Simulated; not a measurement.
# V_Br (site 1) in BaBr2 (Pnma), charge −1

One charge state (−1) of a vacancy in BaBr2 (Pnma), run in a cell of 48 host atoms with 1 Br taken out.

Program: an electronic-structure code. Level of theory: plane-wave PAW DFT, PBEsol; relaxation and single points of a defect supercell at fixed charge in a uniform background. Results are calculated unless marked as measured.

## Step 1: The starting structure

The cell holds 47 atoms: 16 Ba and 31 Br. Cell: a = 16.301 Å, b = 12.755 Å, c = 9.828 Å, α = 90.0°, β = 90.0°, γ = 50.3°. It derives from BaBr2 (space group Pnma). Nearest the centre at fractional (0.451, 0.625, 0.331): Ba28 at 3.34 Å, Ba7 at 3.36 Å, Ba8 at 3.36 Å, Ba26 at 3.71 Å, Ba4 at 3.71 Å, Br21 at 3.76 Å, Br44 at 3.76 Å, Br16 at 3.81 Å. The cell carries charge −1.

Coordinates:

```xyz
47
Lattice="16.3012 0.0000 0.0000 8.1506 9.8114 0.0000 0.0000 0.0000 9.8277" Properties=species:S:1:pos:R:3 pbc="T T T"
Ba    2.0172    1.2264    8.6716
Ba   10.1678    6.1321    8.6716
Ba    6.1334    3.6793    1.1561
Ba   14.2840    8.5850    1.1561
Ba    6.0925    6.1321    6.0700
Ba    6.0925    1.2264    6.0700
Ba   10.2087    8.5850    3.7578
Ba   10.2087    3.6793    3.7578
Br    8.3780    6.1321    1.6628
Br    8.3780    1.2264    1.6628
Br    7.9232    8.5850    8.1649
Br    7.9232    3.6793    8.1649
Br    4.3027    1.2264    3.2510
Br    3.8479    3.6793    6.5767
Br   11.9985    8.5850    6.5767
Br   11.0605    8.5850    0.6900
Br   11.0605    3.6793    0.6900
Br    5.2407    6.1321    9.1377
Br    5.2407    1.2264    9.1377
Br    6.9852    3.6793    4.2238
Br   15.1358    8.5850    4.2238
Br    1.1654    1.2264    5.6039
Br    9.3160    6.1321    5.6039
Ba   10.1678    1.2264    8.6716
Ba   18.3184    6.1321    8.6716
Ba   14.2840    3.6793    1.1561
Ba   22.4346    8.5850    1.1561
Ba   14.2431    6.1321    6.0700
Ba   14.2431    1.2264    6.0700
Ba   18.3593    8.5850    3.7578
Ba   18.3593    3.6793    3.7578
Br   16.5286    6.1321    1.6628
Br   16.5286    1.2264    1.6628
Br   16.0738    8.5850    8.1649
Br   16.0738    3.6793    8.1649
Br   12.4533    1.2264    3.2510
Br   20.6039    6.1321    3.2510
Br   11.9985    3.6793    6.5767
Br   20.1491    8.5850    6.5767
Br   19.2111    8.5850    0.6900
Br   19.2111    3.6793    0.6900
Br   13.3913    6.1321    9.1377
Br   13.3913    1.2264    9.1377
Br   15.1358    3.6793    4.2238
Br   23.2864    8.5850    4.2238
Br    9.3160    1.2264    5.6039
Br   17.4666    6.1321    5.6039
```

Screening for the image-charge correction: ε∞ = (3.83, 3.85, 3.88), ε0 = (11.31, 10.18, 11.19), computed on the host (DFPT, PBEsol).

The cell's shortest repeat is 9.8 Å.

## Step 2: Relaxation, PBEsol

Each atom starts 0.03 Å or so off its site in a random direction: a symmetric start keeps its symmetry, and would miss off-centre moves and Jahn–Teller distortions. Forces are taken at the zone centre alone. The cell holds 1 electron more than the neutral one, with a uniform background that keeps it neutral on the whole.

Input file qm1.relax/input.yaml:

```yaml
crystal:
  lattice:
    - [8.15060853, 0.0, 0.0]
    - [8.15060853, 9.81140198, 0.0]
    - [0.0, 0.0, 9.82773325]
  atoms:
    - { symbol: Ba, position: [0.12249383, 0.125, 0.88236492] }
    - { symbol: Ba, position: [0.62249383, 0.625, 0.88236492] }
    - { symbol: Ba, position: [0.37750617, 0.375, 0.11763508] }
    - { symbol: Ba, position: [0.87750617, 0.875, 0.11763508] }
    - { symbol: Ba, position: [0.12249383, 0.625, 0.61763508] }
    - { symbol: Ba, position: [0.62249383, 0.125, 0.61763508] }
    - { symbol: Ba, position: [0.37750617, 0.875, 0.38236492] }
    - { symbol: Ba, position: [0.87750617, 0.375, 0.38236492] }
    - { symbol: Br, position: [0.40290231, 0.625, 0.16919966] }
    - { symbol: Br, position: [0.90290231, 0.125, 0.16919966] }
    - { symbol: Br, position: [0.09709769, 0.875, 0.83080034] }
    - { symbol: Br, position: [0.59709769, 0.375, 0.83080034] }
    - { symbol: Br, position: [0.40290231, 0.125, 0.33080034] }
    - { symbol: Br, position: [0.90290231, 0.625, 0.33080034] }
    - { symbol: Br, position: [0.09709769, 0.375, 0.66919966] }
    - { symbol: Br, position: [0.59709769, 0.875, 0.66919966] }
    - { symbol: Br, position: [0.48201341, 0.875, 0.0702132] }
    - { symbol: Br, position: [0.98201341, 0.375, 0.0702132] }
    - { symbol: Br, position: [0.01798659, 0.625, 0.9297868] }
    - { symbol: Br, position: [0.51798659, 0.125, 0.9297868] }
    - { symbol: Br, position: [0.48201341, 0.375, 0.4297868] }
    - { symbol: Br, position: [0.98201341, 0.875, 0.4297868] }
    - { symbol: Br, position: [0.01798659, 0.125, 0.5702132] }
    - { symbol: Br, position: [0.51798659, 0.625, 0.5702132] }
  supercell: [2, 1, 1]
  defects: [{ vacancy: 13 }]
total_charge: -1
basis:
  ecutwfc: 420
  xc_grid: 2
hamiltonian:
  xc: pbesol
kpoints:
  mp_grid: { grid: [1, 1, 1] }
scf:
  occupations: { method: fixed }
  max_iter: 100
output:
  forces: true
  charged_corrections:
    epsilon: [3.83, 3.85, 3.88]
    static_epsilon: [11.31, 10.18, 11.19]
relax:
  f_tol: 0.01
  max_steps: 80
  random_displacement: { amplitude: 0.03, seed: 4626 }
checkpoint:
  write: "../qm1.relax.run"
  compress: false
  write_wavefunctions: true
  write_every: 100000
```

Started as:

```bash
> dft run input.yaml --threads 4 --pin off --max-ram 6594MiB --backend cpu --events-out ev --progress --plain --runs-dir out
```

Numbers of over 12 decimals in the logs are rounded to 6 here.

What it wrote:

```text
[... repeated set-up lines and file paths are left out, and long positions are rounded to six places ...]
Engine: dft, aarch64-unknown-linux-gnu
Pseudopotentials: kind: paw
Pseudopotential: Ba, paw, valence charge 10, recommended cutoff 420 eV (normal), Ba.paw
Pseudopotential: Br, paw, valence charge 7, recommended cutoff 420 eV (normal), Br.paw
Functional definition: PBEsol
  exchange = pbesol_x
  correlation = pbesol_c
Crystal: 47 atoms, lattice volume = 1571.826 Å³
Basis set: ecut = 420 eV, 30695 PW (Γ), exchange–correlation on 240×180×144 points (8 copies of the dense FFT grid, shifted against one another)
Bands: 236, of which v1, the nominal top of the filled ones, is band 189 counted from 1 (188 counted from 0)
Symmetry: 1 space group operations
k-points: 1
Non-local potential: Ba, projectors of the file, l = 0: 3, l = 1: 2, l = 2: 2, l = 3: 2
Non-local potential: Br, projectors of the file, l = 0: 2, l = 1: 2, l = 2: 2
PAW form: soft (Blöchl's): semilocal exchange-correlation on the pseudo side does not see the compensation charge
PAW frozen core: Ba, regenerated for the run's functional, and the local potential with it (the file was generated under x = pbe(κ = 0.804, μ = 0.219515), c = pbe(β = 0.066725))
PAW frozen core: Br, regenerated for the run's functional, and the local potential with it (the file was generated under x = pbe(κ = 0.804, μ = 0.219515), c = pbe(β = 0.066725))
PAW one-centre angular grid: Ba, 194 points (default); XC on 64 Gauss nodes
PAW one-centre angular grid: Br, 110 points (default); XC on 64 Gauss nodes
Initial density: superposition of atomic densities (neutral atoms scaled as one to the charged cell's electrons: chi_scale 0, normalization atom), corrected by the library's trained network
Initial wavefunctions: pseudopotential atomic-orbital guess
Functional: x = pbesol(κ = 0.804, μ = 0.123457), c = pbesol(β = 0.046)
SCF iter   1: F=—  HF=-178728.973651 eV  |F-HF|=—  |Δ(HF+E_count)|=         —  Δρ=5.72e-3  dr2=4.63e0  ethr=1.77e-3  ⟨swp⟩=16.0  Hψ=1443  notcnv=0  defer=44
preconditioner: auto → Resta (q_TF=auto, 2.151 Å⁻¹)  ε∞=3.1  [insulator: Δε(μ)=1.044 eV  Ē_g=11.892 eV  n_scr=268 (ndim 8)  ℏωp=17.4 eV  f_vac=0.014  ε∞_Penn≈3.1]
SCF iter   2: F=—  HF=-178728.199956 eV  |F-HF|=—  |Δ(HF+E_count)|=   7.74e-1  Δρ=3.41e-3  dr2=1.18e0  ethr=1.22e-3  ⟨swp⟩=4.0  Hψ=266  notcnv=0  defer=47
SCF iter   3: F=—  HF=-178727.988392 eV  |F-HF|=—  |Δ(HF+E_count)|=   2.12e-1  Δρ=1.18e-3  dr2=1.67e-1  ethr=3.13e-4  ⟨swp⟩=7.0  Hψ=476  notcnv=0  defer=45
SCF iter   4: F=—  HF=-178727.987318 eV  |F-HF|=—  |Δ(HF+E_count)|=   1.07e-3  Δρ=8.01e-4  dr2=1.00e-1  ethr=4.42e-5  ⟨swp⟩=8.0  Hψ=383  notcnv=0  defer=46
SCF iter   5: F=—  HF=-178727.976474 eV  |F-HF|=—  |Δ(HF+E_count)|=   1.08e-2  Δρ=4.51e-4  dr2=3.23e-2  ethr=2.65e-5  ⟨swp⟩=4.0  Hψ=200  notcnv=0  defer=45
SCF iter   6: F=—  HF=-178727.971246 eV  |F-HF|=—  |Δ(HF+E_count)|=   5.23e-3  Δρ=8.62e-5  dr2=1.13e-3  ethr=8.55e-6  ⟨swp⟩=5.0  Hψ=348  notcnv=0  defer=45
SCF iter   7: F=—  HF=-178727.971547 eV  |F-HF|=—  |Δ(HF+E_count)|=   3.01e-4  Δρ=2.25e-5  dr2=3.16e-5  ethr=2.98e-7  ⟨swp⟩=5.0  Hψ=240  notcnv=0  defer=45
SCF iter   8: F=—  HF=-178727.971551 eV  |F-HF|=—  |Δ(HF+E_count)|=   4.30e-6  Δρ=1.18e-5  dr2=2.12e-5  ethr=8.36e-9  ⟨swp⟩=4.0  Hψ=310  notcnv=0  defer=45
SCF iter   9: F=-178727.971549 eV  HF=-178727.971549 eV  |F-HF|=1.31e-7  |Δ(HF+E_count)|=   2.27e-6  Δρ=1.78e-6  dr2=2.15e-7  ethr=6.61e-10  ⟨swp⟩=7.0  Hψ=773  notcnv=0
SCF 1 converged in 9 iterations: F = -178727.971549 eV  dr2 = 2.15e-7
  greatest PAW one-centre occupation: 0.955 electrons in one spin orbital (limit 2), on the Ba atom at site 0 (counted from 0), in its partial waves of l = 0
relax step   1: F+E_penalty+E_count = -178727.97154904 eV  Δ(F+E_penalty+E_count) = +0.000e0 eV  max|allowed force component| = 2.164e-1 eV/Å  Δτ_max = 0.0000 Å  (9 SCF iters, dr2 threshold 2.50e-6 eV, accepted)
[... the SCF cycles and remarks between the steps are left out from here to the last step ...]
relax step   2: F+E_penalty+E_count = -178728.08999300 eV  Δ(F+E_penalty+E_count) = -1.184e-1 eV  max|allowed force component| = 1.021e-1 eV/Å  Δτ_max = 0.0940 Å  (6 SCF iters, dr2 threshold 2.93e-6 eV, accepted)
relax step   3: F+E_penalty+E_count = -178728.11362207 eV  Δ(F+E_penalty+E_count) = -2.363e-2 eV  max|allowed force component| = 6.289e-2 eV/Å  Δτ_max = 0.1795 Å  (7 SCF iters, dr2 threshold 6.51e-7 eV, accepted)
relax step   4: F+E_penalty+E_count = -178728.12664496 eV  Δ(F+E_penalty+E_count) = -1.302e-2 eV  max|allowed force component| = 2.854e-2 eV/Å  Δτ_max = 0.0733 Å  (6 SCF iters, dr2 threshold 8.80e-7 eV, accepted)
relax step   5: F+E_penalty+E_count = -178728.12916763 eV  Δ(F+E_penalty+E_count) = -2.523e-3 eV  max|allowed force component| = 1.262e-2 eV/Å  Δτ_max = 0.0476 Å  (6 SCF iters, dr2 threshold 1.68e-7 eV, accepted)
SCF iter   1: F=—  HF=-178728.129462 eV  |F-HF|=—  |Δ(HF+E_count)|=         —  Δρ=1.80e-4  dr2=1.39e-3  ethr=4.77e-6  ⟨swp⟩=6.0  Hψ=425  notcnv=0  defer=45
SCF iter   2: F=—  HF=-178728.129115 eV  |F-HF|=—  |Δ(HF+E_count)|=   3.47e-4  Δρ=8.21e-5  dr2=2.14e-4  ethr=3.67e-7  ⟨swp⟩=2.0  Hψ=384  notcnv=0  defer=45
SCF iter   3: F=—  HF=-178728.129055 eV  |F-HF|=—  |Δ(HF+E_count)|=   5.98e-5  Δρ=2.05e-5  dr2=8.29e-6  ethr=5.67e-8  ⟨swp⟩=2.0  Hψ=335  notcnv=0  defer=43
SCF iter   4: F=—  HF=-178728.129509 eV  |F-HF|=—  |Δ(HF+E_count)|=   4.54e-4  Δρ=4.72e-6  dr2=7.01e-7  ethr=2.19e-9  ⟨swp⟩=2.0  Hψ=328  notcnv=0  defer=43
SCF iter   5: F=-178728.129509 eV  HF=-178728.129509 eV  |F-HF|=7.86e-9  |Δ(HF+E_count)|=   1.22e-7  Δρ=1.35e-6  dr2=4.61e-8  ethr=2.65e-11  ⟨swp⟩=7.0  Hψ=856  notcnv=0
SCF 6 converged in 5 iterations: F = -178728.129509 eV  dr2 = 4.61e-8
relax step   6: F+E_penalty+E_count = -178728.12950894 eV  Δ(F+E_penalty+E_count) = -3.413e-4 eV  max|allowed force component| = 3.461e-3 eV/Å  Δτ_max = 0.0092 Å  (5 SCF iters, accepted)
NSCF: frozen V_eff on 1 k-points
the band table was solved once a step of the walk had ended and its energy, with any forces and stress, was formed, with the checks that follow a solve (1250 applications of the Hamiltonian). They found nothing against the state; [...]
SCF converged after 5 iterations
Free energy (F): -178728.129509 eV
Harris-Foulkes:  -178728.129509 eV  (|F-HF|=7.86e-9)
Internal energy: -178728.129509 eV  (E = F + TS)
E sigma→0 (E₀):  -178728.129509 eV
Fermi energy:    8.003418 eV
--- Per-component energies (eV) ---
  E_band       = -1286.223004
  E_kinetic    = 6867.523385
  E_local      = -10998.438222  (includes V_loc(G=0)·N_el)
  E_nonlocal   = 3123.172584
  E_hartree    = 3052.801275
  E_xc         = -10811.510162
  E_vxc        = -5432.492655  (∫ρ·V_xc dr)
  E_paw        = -150534.137911  (= ΣΔE_a)
  E_vpaw       = -951.588402  (= ΣTr[D̂ρ^β])
  E_aug_tail   = -0.000034  (compensation charges beyond the density's cutoff)
  E_ewald      = -19432.823733
  E_core_change = 5.283310  (= ΣΔE_core)
  E_smearing   = -0.000000  (= −TS)
  E_closure    = -0.000000  (closes the sum)
  E_deformation_potential = -12.578435  (in the stress; not in F)
  Σ components = -178728.129509   (vs F -178728.129509, Δ=0.00e0)
--- Forces (eV/Å), atoms counted from 1 ---
  atom   1  Ba    -0.00067910     0.00010064     0.00032235
  atom   2  Ba    -0.00003738    -0.00047683    -0.00064349
  [... 1 atom left out ...]
  atom   4  Ba    -0.00100549     0.00050977     0.00022676
  [... 2 atoms left out ...]
  atom   7  Ba     0.00062717    -0.00195858     0.00090796
  atom   8  Ba    -0.00011845     0.00080267     0.00046405
  [... 7 atoms left out ...]
  atom  16  Br    -0.00033802     0.00188181     0.00013425
  atom  17  Br     0.00137839    -0.00198657    -0.00045399
  [... 3 atoms left out ...]
  atom  21  Br    -0.00047727    -0.00016742    -0.00058908
  [... 1 atom left out ...]
  atom  23  Br     0.00143934     0.00040895     0.00080882
  [... 2 atoms left out ...]
  atom  26  Ba    -0.00144729     0.00009527     0.00020240
  [... 1 atom left out ...]
  atom  28  Ba    -0.00090660     0.00074158     0.00087301
  [... 15 atoms left out ...]
  atom  44  Br    -0.00003505     0.00027000    -0.00018942
  [... 3 atoms left out ...]
  max |Σ_I F_I| component: 8.00e-5 eV/Å
--- Charged-cell corrections in eV (Makov–Payne, q = -1.000 e, ε = [11.310, 10.180, 11.190]) ---
  F (periodic)     = -178728.129509  (uncorrected; the corrections below are reported, never added to it)
  E_corr1          = +0.157883  (monopole, q²α_M/2ε̄L, of the cell on which ε is isotropic)
  F Makov-Payne    = -178727.971626  (F + E_corr1; no measured alignment; for a localised charge, not one spread in a band: unchecked)
  no potential alignment in this run, which stands beside a crystal: run the host's input off dft write-host-input, and read the two finished runs by dft place-levels (neither reads a slab, a wire or a sheet, whose cell leaves a vacuum)
--- Band table (eV) ---
  k-point 0: bands = ["-21.4947", "-21.4913", "-21.4894", "-21.4814", [... 228 left out ...] "10.5032", "10.5283", "10.5335", "10.5966"]
--- Relaxed structure (6 steps of the walk, 6 accepted, 0 SCFs on fresh bases) ---
  F+E_penalty+E_count = -178728.12950894 eV   max|allowed force component| = 3.461e-3 eV/Å
  atoms:
    - { symbol: Ba, position: [0.060458, 0.126753, 0.884897] }
    - { symbol: Ba, position: [0.312866, 0.625151, 0.896362] }
    [... 1 atom left out ...]
    - { symbol: Ba, position: [0.440583, 0.869628, 0.113329] }
    [... 2 atoms left out ...]
    - { symbol: Ba, position: [0.195828, 0.869161, 0.385013] }
    - { symbol: Ba, position: [0.439833, 0.381168, 0.385085] }
    [... 7 atoms left out ...]
    - { symbol: Br, position: [0.239863, 0.879720, 0.074304] }
    - { symbol: Br, position: [0.494402, 0.370591, 0.074361] }
    [... 3 atoms left out ...]
    - { symbol: Br, position: [0.486168, 0.879539, 0.424270] }
    [... 1 atom left out ...]
    - { symbol: Br, position: [0.262439, 0.625159, 0.583132] }
    [... 2 atoms left out ...]
    - { symbol: Ba, position: [0.685051, 0.380685, 0.113272] }
    [... 1 atom left out ...]
    - { symbol: Ba, position: [0.548574, 0.625117, 0.592469] }
    [... 15 atoms left out ...]
    - { symbol: Br, position: [0.740545, 0.370722, 0.424219] }
    [... 3 atoms left out ...]
```

The job ended after 58 s (4 threads of Arm Neoverse V1, shared host; peak memory 1.6 GiB).

The steps of the relaxation:

| step | energy less that of the first step (eV) | largest force component (eV/Å) |
| --- | --- | --- |
| 1 | 0.0000 | 0.2164 |
| 2 | -0.1184 | 0.1021 |
| 3 | -0.1421 | 0.0629 |
| 4 | -0.1551 | 0.0285 |
| 5 | -0.1576 | 0.0126 |
| 6 | -0.1580 | 0.0035 |

The atoms that moved most (Å, from the sites as typed, ahead of the random displacement, the mean shift of all atoms taken out):

| atom | dx | dy | dz | length |
| --- | --- | --- | --- | --- |
| Ba28 | -0.202 | 0.000 | -0.250 | 0.322 |
| Br42 | 0.035 | 0.000 | -0.148 | 0.152 |
| Br23 | 0.061 | 0.000 | 0.124 | 0.138 |
| Ba2 | 0.031 | 0.000 | 0.135 | 0.138 |
| Br47 | -0.117 | 0.000 | -0.014 | 0.118 |
| Br15 | 0.036 | 0.095 | -0.022 | 0.104 |
| Br38 | 0.036 | -0.095 | -0.022 | 0.104 |
| Ba8 | 0.071 | 0.059 | 0.024 | 0.096 |

The largest force component ends at 0.0035 eV/Å, within the tolerance of 0.01 eV/Å. The energy fell by 0.16 eV, counted from the randomly displaced start.

Neighbours of the ideal centre at the end:

| atom | distance (Å) |
| --- | --- |
| Ba28 | 3.020 |
| Ba8 | 3.278 |
| Ba7 | 3.280 |
| Ba26 | 3.690 |
| Ba4 | 3.692 |
| Br44 | 3.747 |
| Br21 | 3.749 |
| Br17 | 3.804 |
| Br16 | 3.806 |

(Continued in part 2 of 2.)

[Logs are printed without paths, hosts, clocks, repeated set-up lines and the standing remarks that a program may print on its own settings, such as how far it seeks lower states.]

[Hosts, paths, dates, database ids (printed as entryN), source tags and the programs' standing remarks are cut or masked in the printed files.]

[A defect's name tells the site on which it was built; relaxed atoms can leave that site.]

[For some hosts the program warned that the k-mesh of the response run may be too coarse for force constants and the static dielectric constant; such warnings are not shown here.]
